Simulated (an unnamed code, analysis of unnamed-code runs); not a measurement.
# monolayer MgBr2 with V_Mg, part 2 of 2

We look for the structure, spin, formation energy and gap states of neutral V_Mg in monolayer MgBr2. Model: a cell of 27 host atoms with 1 Mg taken out.

unnamed code; plane-wave PAW DFT, PBE; supercells relaxed in a periodic cell with vacuum, the primitive cell and the final single points with the Coulomb interaction cut along the normal.

So far, gap on the k-mesh (eV): step 4 (band edges against the vacuum level) 4.77.

## (6) Energies and states on the vacuum scale

Level of this step: plane-wave PAW DFT, PBE, Coulomb cut-off along the normal; single point of a defect in a monolayer on the structure relaxed with PBE; PAW set soft_1 (unnamed code).

Single points with the cut-off give energies without the images along the normal, and levels against the vacuum; the images in the plane remain.

The cell differs from the one that the last finished run ended in (c 17.000 → 33.000 Å).

File q0_M2.point.pbe/input.yaml:

```yaml
crystal:
  lattice:
    - [11.64090548, 0.0, 0.0]
    - [-5.82045274, 10.08131987, 0.0]
    - [0.0, 0.0, 33.0]
  atoms:
    - { symbol: Mg, position: [0.11492889, 0.225879, 0.49993618] }
    - { symbol: Br, position: [0.00083298, -0.00028312, 0.54578388] }
[... 3 atom lines left out ...]
    - { symbol: Br, position: [0.2096451, 0.43797736, 0.45283036] }
[... 6 atom lines left out ...]
    - { symbol: Br, position: [0.32751215, 0.32183244, 0.54685043] }
    - { symbol: Br, position: [0.56148857, 0.43846873, 0.45310676] }
[... 1 atom line left out ...]
    - { symbol: Br, position: [0.32732169, 0.67236225, 0.54703294] }
    - { symbol: Br, position: [0.56132865, 0.78905237, 0.45337244] }
[... 7 atom lines left out ...]
    - { symbol: Br, position: [0.67929522, 0.67279913, 0.54734911] }
    - { symbol: Br, position: [0.88943396, 0.77789606, 0.45397908] }
  periodic: [true, true, false]
basis:
  ecutwfc: 420
  xc_grid: 2
hamiltonian:
  xc: pbe
  pseudopotentials: { kind: paw, paw: { folder: soft_1 } }
kpoints:
  mp_grid: { grid: [2, 2, 1] }
magnetization:
  spin_polarized: true
  initial_magnetization: 2
  spin_locking: { lock_magnetization: hard }
scf:
  occupations: { method: fermi_dirac, width: 0.01 }
  max_iter: 80
output:
  forces: true
  eigenvalues: true
  eigenstates: { localisation: true }
  populations: true
  band_densities: [{ bands: [v1, v1] }, { bands: [c1, c1] }]
  write_density: true
  write_potential: true
  volumetric_format: npy
checkpoint:
  write: "../q0_M2.point.pbe.run"
  compress: false
  write_wavefunctions: false
  write_every: 100000
```

Launch:

```sh
dft run input.yaml --threads 32 --pin off --max-ram 84787MiB --backend cuda --events-out ev --progress --plain --runs-dir out --max-vram 78GiB
```

The log of the run:

```text
[...]
Crystal: 26 atoms, lattice volume = 3872.738 Å³
Basis set: ecut = 420 eV, 75849 PW (Γ), exchange–correlation on 160×160×450 points (8 copies of the dense FFT grid, shifted against one another)
Bands: 130, of which v1, the nominal top of the filled ones, is band 103 counted from 1 (102 counted from 0)
[...]
k-points: 4
[...]
spin=Collinear: Resta preconditioning applied to the charge; magnetization (m = ρ↑ − ρ↓) channel mixes plain (no charge-response kernel on spin).
SCF iter   2: F=—  HF=-65522.363247 eV  |F-HF|=—  |Δ(HF+E_count)|=    1.33e0  Δρ=3.45e-3 (↑3.45e-3 ↓3.23e-3)  dr2=1.96e0  dr2_m=9.36e-2  M=2.000 μB ∫|m|=2.048 μB  β_m=0.49  ethr=2.93e-3  ⟨swp⟩=2.9  Hψ [...]
[...]
SCF iter  17: F=—  HF=-65522.153591 eV  |F-HF|=—  |Δ(HF+E_count)|=  7.06e-10  Δρ=4.81e-7 (↑2.87e-7 ↓4.81e-7)  dr2=1.77e-8  dr2_m=3.22e-9  M=2.000 μB ∫|m|=2.094 μB  β_m=0.26  ethr=2.97e-11  ⟨swp⟩=9.1   [...]
SCF iter  18: F=—  HF=-65522.153591 eV  |F-HF|=—  |Δ(HF+E_count)|=   3.84e-9  Δρ=3.97e-7 (↑1.87e-7 ↓3.97e-7)  dr2=1.03e-8  dr2_m=2.30e-9  M=2.000 μB ∫|m|=2.094 μB  β_m=0.25  ethr=8.57e-12  ⟨swp⟩=9.5   [...]
[...]
SCF 1 converged in 19 iterations: F = -65522.153591 eV  dr2 = 1.58e-9
[...]
SCF converged after 19 iterations
[...]
--- Löwdin populations: 26 sites ---
[...]
spilling = 0.007043 (of n_electrons = 206.000000)
--- Band densities, each state counted as filled ---
[...]
```

The job ended after 8.3 s (1 × NVIDIA GB200 with 32 threads of Arm Neoverse V2, shared host; peak memory 3 GiB).

With the cut-off the largest force on the relaxed structure is 0.006 eV/Å, so the structure stays at rest.

States next to the filling edge at the first k-point, on the run's own zero (eigenstates.tsv). The participation number counts the atoms that a state is spread over, of 26; bands count from 0.

```
spin  band  energy (eV)  occupation  participation  largest share on  share
down    94       -7.720        1.00            9.8              Br23   0.18
down    95       -7.717        1.00            9.7              Br11   0.19
down    96       -7.691        1.00           12.0              Br26   0.15
down    97       -7.689        1.00           12.0               Br3   0.14
down    98       -7.669        1.00           14.3              Br13   0.10
down    99       -7.457        1.00            7.1              Br13   0.15
down   100       -7.218        0.00           11.3              Br13   0.16
down   101       -7.214        0.00           11.4              Br25   0.16
down   102       -7.187        0.00            6.0              Br25   0.26
down   103       -7.182        0.00            5.9              Br17   0.25
down   104       -2.563        0.00           25.4               Mg7   0.05
  up    98       -7.731        1.00           11.9               Br3   0.14
  up    99       -7.695        1.00            8.1              Br17   0.14
  up   100       -7.513        1.00            6.8               Br6   0.24
  up   101       -7.510        1.00            6.8              Br13   0.22
  up   102       -7.416        1.00           17.0              Br13   0.10
  up   103       -7.415        1.00           17.0               Br6   0.10
  up   104       -2.579        0.00           25.4               Mg7   0.05
  up   105       -1.638        0.00           13.9              Mg21   0.14
  up   106       -1.635        0.00           14.1              Mg10   0.14
  up   107       -1.629        0.00            8.6               Mg7   0.22
  up   108       -1.464        0.00           14.5              Mg15   0.14
```

The largest moments in the atoms' spheres: Br13 0.18, Br16 0.18, Br17 0.18, Br6 0.18, Br25 0.18, Br14 0.18 μB.

Formation energy from total energies, with Mg (hcp) as references:

```
total moment (μB)  formation energy (eV)
                0                   6.53
                2                   6.45
```

At the limits that the elements set: 1.93 eV (Br-rich) and 6.45 eV (Mg-rich); other compounds of these elements are not counted.

Levels in the gap that spread over about a quarter of the atoms at most (wider ones, and those within about 0.1 eV of an edge, are left out):

```
spin  occupation  above the perfect sheet's valence top (eV)  atoms it spreads over
down        0.00                                        0.23                    6.0
down        0.00                                        0.23                    5.9
```

## (7) What came out

```
valence top of the perfect sheet below vacuum                               : 7.41 eV
gap of the perfect sheet (PBE)                                              : 4.77 eV
largest displacement, common shift taken out                                : 0.14 Å
atoms nearest to the centre                                                 : Br 2.81, Br 2.82, Br 2.82, Br 2.82, Br 2.83, Br 2.84 Å
formation energy, elements as references (PBE)                              : 6.45 eV
moment of the lowest state among those obtained                             : 2 μB
levels over 0.1 eV inside the gap, on about a quarter of the atoms or fewer : 2
further levels over 0.1 eV inside the gap, spread wider                     : 2
```

What this shows: Under PBE the neutral defect costs 6.45 eV against the perfect sheet and the elements' reference phases, lowest with the moment held at 2 μB; the state with 0 μB lies 0.08 eV higher. 2 localised Kohn–Sham levels lie inside the gap, counting those on about a quarter of the atoms or fewer and clear of the band edges; the lowest empty one is 4.54 eV below the conduction bottom. 2 more levels lie inside the gap, spread over more atoms. Keep in mind: the images lie 11.6 Å apart in the plane; semilocal functionals make the gap too small and spread bound carriers; Kohn–Sham levels are not transition levels, and excitons, strong in sheets, are left out; a free-standing sheet, no substrate.

[Logs are printed without paths, hosts, clocks, repeated set-up lines and the standing remarks that a program may print on its own settings, such as how far it seeks lower states.]

[Hosts, paths, dates, database ids (printed as entryN), source tags and the programs' standing remarks are cut or masked in the printed files.]

[Maps of the electrostatic potential energy from the unnamed code leave out the sawtooth potential of an applied field or a dipole correction, so their vacuum need not be flat.]
